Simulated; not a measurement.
# CaMn2P2: parallel and opposed starts, part 2 of 2

Aim: find out whether CaMn2P2 carries moments, and which collinear order costs least.

Plane-wave spin-polarised DFT; first run at PBEsol; each input names its own settings.

So far, largest site moment (μB): step 2 (run 1 (ferro ++)) 1.81; step 3 (start 2: antiferro +−) 2.27; step 4 (order 3, typed as antiferro q=(0,0,1/2) +−−+) 2.23; step 5 (run 4 (antiferro q=(0,1/2,0) +−+−)) 1.93.

## Step 6: Run 5 (antiferro q=(0,1/2,0) +−−+)

Level of this step: PBEsol; plane-wave spin-polarised DFT, collinear, default PAW files, self-consistent single point.

A self-consistent run from these starting moments shows which magnetic state they lead to.

The cell is doubled to 10 atoms to hold this order.

The input, input.yaml:

```yaml
crystal:
  lattice:
    - [3.7945547274, 0.0, 0.0]
    - [-3.7945547274, 6.57236158, 0.0]
    - [0.0, 0.0, 6.781744]
  atoms:
    - { symbol: Ca, position: [0.0, 0.0, 0.0] }
    - { symbol: Ca, position: [0.0, 0.5, 0.0] }
    - { symbol: Mn, position: [0.33333333, 0.333333335, 0.61665], spin: 3.5 }
    - { symbol: Mn, position: [0.33333333, 0.833333335, 0.61665], spin: -3.5 }
    - { symbol: Mn, position: [0.66666667, 0.166666665, 0.38335], spin: -3.5 }
    - { symbol: Mn, position: [0.66666667, 0.666666665, 0.38335], spin: 3.5 }
    - { symbol: P, position: [0.66666667, 0.166666665, 0.718005] }
    - { symbol: P, position: [0.66666667, 0.666666665, 0.718005] }
    - { symbol: P, position: [0.33333333, 0.333333335, 0.281995] }
    - { symbol: P, position: [0.33333333, 0.833333335, 0.281995] }
magnetization:
  spin_polarized: true
kpoints:
  mp_grid: { grid: [10, 5, 6] }
hamiltonian:
  xc: pbesol
scf:
  occupations: { method: fermi_dirac, width: 0.05 }
  lower_state_search: "off"
checkpoint:
  write: ground.run
  compress: false
  write_wavefunctions: false
  write_every: 100000
```

Command:

```console
dft run input.yaml --threads 4 --pin off --max-ram 8192MiB --backend cpu --events-out ev --progress --plain --runs-dir out
```

Numbers of over 12 decimals in the logs are rounded to 6 here.

Log:

```text
[...]
Crystal: 10 atoms, lattice volume = 169.131 Å³
Basis set: ecut = 420 eV, 3291 PW (Γ)
Bands: 69, of which v1, the nominal top of the filled ones, is band 50 counted from 1 (49 counted from 0)
Symmetry: 4 space group operations
[...]
k-points: 96 of 300
[...]
Starting moments: Σ|m| = 14 μB on 4 of 10 sites
[...]
Free energy (F): -22029.519986 eV
[...]
Internal energy: -22029.436615 eV  (E = F + TS)
E sigma→0 (E₀):  -22029.478300 eV
Entropy (-TS):   -0.083371 eV (-8.337 meV/atom)
Fermi energy:    10.966095 eV
[...]
[key lines of the parts left out:]
SCF converged after 14 iterations
Magnetization: 0.0000 μB (50.0000 up, 50.0000 down)
```

Wall time 17 s (4 threads of Intel Xeon Platinum 8488C (Sapphire Rapids), shared host); peak memory 1.6 GiB; 65 s of CPU time.

The run ends antiferromagnetic, with moments up to 1.95 μB, 18.3 meV an atom above the first run in free energy.

## Step 7: Start 6: antiferro q=(0,0,1/2) +−+−

This order needs a doubled cell of 10 atoms.

input.yaml, the sections that differ from step 6:

```yaml
crystal:
  lattice:
    - [3.7945547274, 0.0, 0.0]
    - [-1.8972773637, 3.28618079, 0.0]
    - [0.0, 0.0, 13.563488]
  atoms:
    - { symbol: Ca, position: [0.0, 0.0, 0.0] }
    - { symbol: Ca, position: [0.0, 0.0, 0.5] }
    - { symbol: Mn, position: [0.33333333, 0.66666667, 0.308325], spin: 3.5 }
    - { symbol: Mn, position: [0.33333333, 0.66666667, 0.808325], spin: -3.5 }
    - { symbol: Mn, position: [0.66666667, 0.33333333, 0.191675], spin: 3.5 }
    - { symbol: Mn, position: [0.66666667, 0.33333333, 0.691675], spin: -3.5 }
    - { symbol: P, position: [0.66666667, 0.33333333, 0.3590025] }
    - { symbol: P, position: [0.66666667, 0.33333333, 0.8590025] }
    - { symbol: P, position: [0.33333333, 0.66666667, 0.1409975] }
    - { symbol: P, position: [0.33333333, 0.66666667, 0.6409975] }
kpoints:
  mp_grid: { grid: [10, 10, 3] }
# magnetization, hamiltonian, scf, checkpoint: as in step 6
```

Log:

```text
[...]
Crystal: 10 atoms, lattice volume = 169.131 Å³
Basis set: ecut = 420 eV, 3321 PW (Γ)
Bands: 69, of which v1, the nominal top of the filled ones, is band 50 counted from 1 (49 counted from 0)
Symmetry: 12 space group operations
[...]
k-points: 36 of 300
[...]
Starting moments: Σ|m| = 14 μB on 4 of 10 sites
[...]
Free energy (F): -22029.764072 eV
[...]
Internal energy: -22029.710849 eV  (E = F + TS)
E sigma→0 (E₀):  -22029.737460 eV
Entropy (-TS):   -0.053222 eV (-5.322 meV/atom)
Fermi energy:    10.930199 eV
[...]
[key lines of the parts left out:]
SCF converged after 12 iterations
Magnetization: 0.0000 μB (50.0000 up, 50.0000 down)
```

Wall time 6.6 s (4 threads); peak memory 0.97 GiB; 24 s of CPU time.

The run ends antiferromagnetic, with moments up to 1.87 μB, 6.11 meV an atom below the first run in free energy.

## Step 8: The states side by side

Lowest of the starts tried; no proof of the ground state. Ranking, by row:

```csv
typed order,final state,order kept,energy over the lowest (meV an atom),energy (meV a magnetic atom),largest moment (μB),net moment (μB a cell),atoms
"antiferro q=(0,0,1/2) +-+-",antiferromagnetic,yes,0,0,1.868,0,10
ferro ++,ferromagnetic,yes,6.111,15.28,1.815,3.772,5
antiferro +-,antiferromagnetic,yes,9.253,23.13,2.269,0,5
"antiferro q=(0,0,1/2) +--+",antiferromagnetic,yes,13.07,32.67,2.231,0,10
"antiferro q=(0,1/2,0) +-+-",antiferromagnetic,yes,22.94,57.36,1.927,0,10
"antiferro q=(0,1/2,0) +--+",antiferromagnetic,yes,24.41,61.02,1.954,0,10
```

## Step 9: Check by the couplings

Couplings from a run on the lowest state (constrained moments), the nearest shells, then any above a tenth of the largest J:

```csv
pair,distance (Å),mean J (meV),range within the shell (meV)
Mn–Mn,2.70,2.48,0
Mn–Mn,3.79,3.13,0
Mn–Mn,4.66,4.78,0
Mn–Mn,5.64,0.172,0
Mn–Mn,6.01,0.0900,0
Mn–Mn,6.57,-0.0224,0
Mn–Mn,6.78,-1.37,0
Mn–Mn,6.80,-0.237,0
Mn–Mn,8.06,-0.550,0
Mn–Mn,9.44,-0.365,0.90
```

With E = −Σ J e·e over ordered pairs, summed pair by pair out to 9.68 Å, the orders cost (meV a magnetic atom):

```csv
typed order,self-consistent,from the couplings
"antiferro q=(0,0,1/2) +-+-",0.0,0.0
ferro ++,15.3,16.9
antiferro +-,23.1,60.2
"antiferro q=(0,0,1/2) +--+",32.7,42.0
"antiferro q=(0,1/2,0) +-+-",57.4,63.4
"antiferro q=(0,1/2,0) +--+",61.0,47.4
```

## Step 10: What came out

```json
{
  "lowest state found": "antiferromagnetic (typed antiferro q=(0,0,1/2) +−+−)",
  "largest site moment in that state": "1.87 μB",
  "net moment a cell in that state": "0 μB",
  "next state": "ferromagnetic, 15.3 meV a magnetic atom higher"
}
```

What this shows: Of the runs that finished, the antiferromagnetic state from the start «antiferro q=(0,0,1/2) +−+−» lies lowest, with moments up to 1.87 μB, 15 meV a magnetic atom below the next, a ferromagnetic state. The couplings rank the orders otherwise than the self-consistent runs; why was not tested.

Caveats: Only free energies at a smearing of 0.05 eV are compared; with states at the Fermi level the differences shift at zero width. Only 6 distinct end states were reached, which is no proof of the ground state: further patterns and wavevectors are not in the ranking. The cell is a computed entry of a database, at its computed volume; whether it is the phase that this substance takes at low temperature was not checked, so the results belong to this structure alone. The program's own search for lower states was off in the run that this rests on.

[Logs and program files are shortened in this print: banners, set-up blocks, solver, clock and traceback lines can be left out without a mark of their own.]

[Logs are printed without paths, hosts, clocks, repeated set-up lines and the standing remarks that a program may print on its own settings, such as how far it seeks lower states.]

[Hosts, paths, dates, database ids (printed as entryN), source tags and the programs' standing remarks are cut or masked in the printed files.]

[Where a cell is said to come from a database of computed structures, the database is the Materials Project.]
